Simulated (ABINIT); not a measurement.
An input for ABINIT 10.8.3 (TlBr (Pm-3m)):

```
acell 3*1.0 Angstrom
rprim 
  3.980000000000 0.000000000000 0.000000000000
  0.000000000000 3.980000000000 0.000000000000
  0.000000000000 0.000000000000 3.980000000000
ntypat 2
znucl 81 35
natom 2
typat 1 2
xred 
  0.000000000000 0.000000000000 0.000000000000
  0.500000000000 0.500000000000 0.500000000000
pp_dirpath "pseudos"
pseudos "Tl.upf, Br.upf"
ecut 34
ngkpt 8 8 8
nshiftk 1
shiftk 0.11 0.21 0.31
kptopt 3
chksymbreak 0
iscf -2
irdden 1
istwfk *1
nband 33
nbdbuf 4
tolwfr 1e-09
nstep 60
prtvol 0
indata_prefix "in"
outdata_prefix "out"
tmpdata_prefix "tmp"
```

```sh
OMP_NUM_THREADS=1 mpirun -n 8 abinit run.abi > log
```

Q: How long will it take on 8 MPI ranks of Arm Neoverse V2, shared host, and how much memory?

It took 2.2 min; on shared hardware allow 65 s to 4.3 min. Peak host memory was 1.5 GiB.

[Paths, hosts, dates, memory and timing lines, banners, echoed tables and standing remarks are left out of the program output.]

[Logs are printed without paths, hosts, clocks, repeated set-up lines and the standing remarks that a program may print on its own settings, such as how far it seeks lower states.]

[Runs of the session that timed out or met a known fault of the program may be left out.]

[Hosts, paths, dates, database ids (printed as entryN), source tags and the programs' standing remarks are cut or masked in the printed files.]

[G0W0 gaps are taken among the corrected bands and points alone; a level outside them can change the order at an edge.]

[Where the unnamed code stands beside ABINIT at settings called matched, ABINIT's density can come from a denser mesh and the files from another edition; pairs whose starting gaps differed by over 0.03 eV were left out, so agreement reads better than it is.]
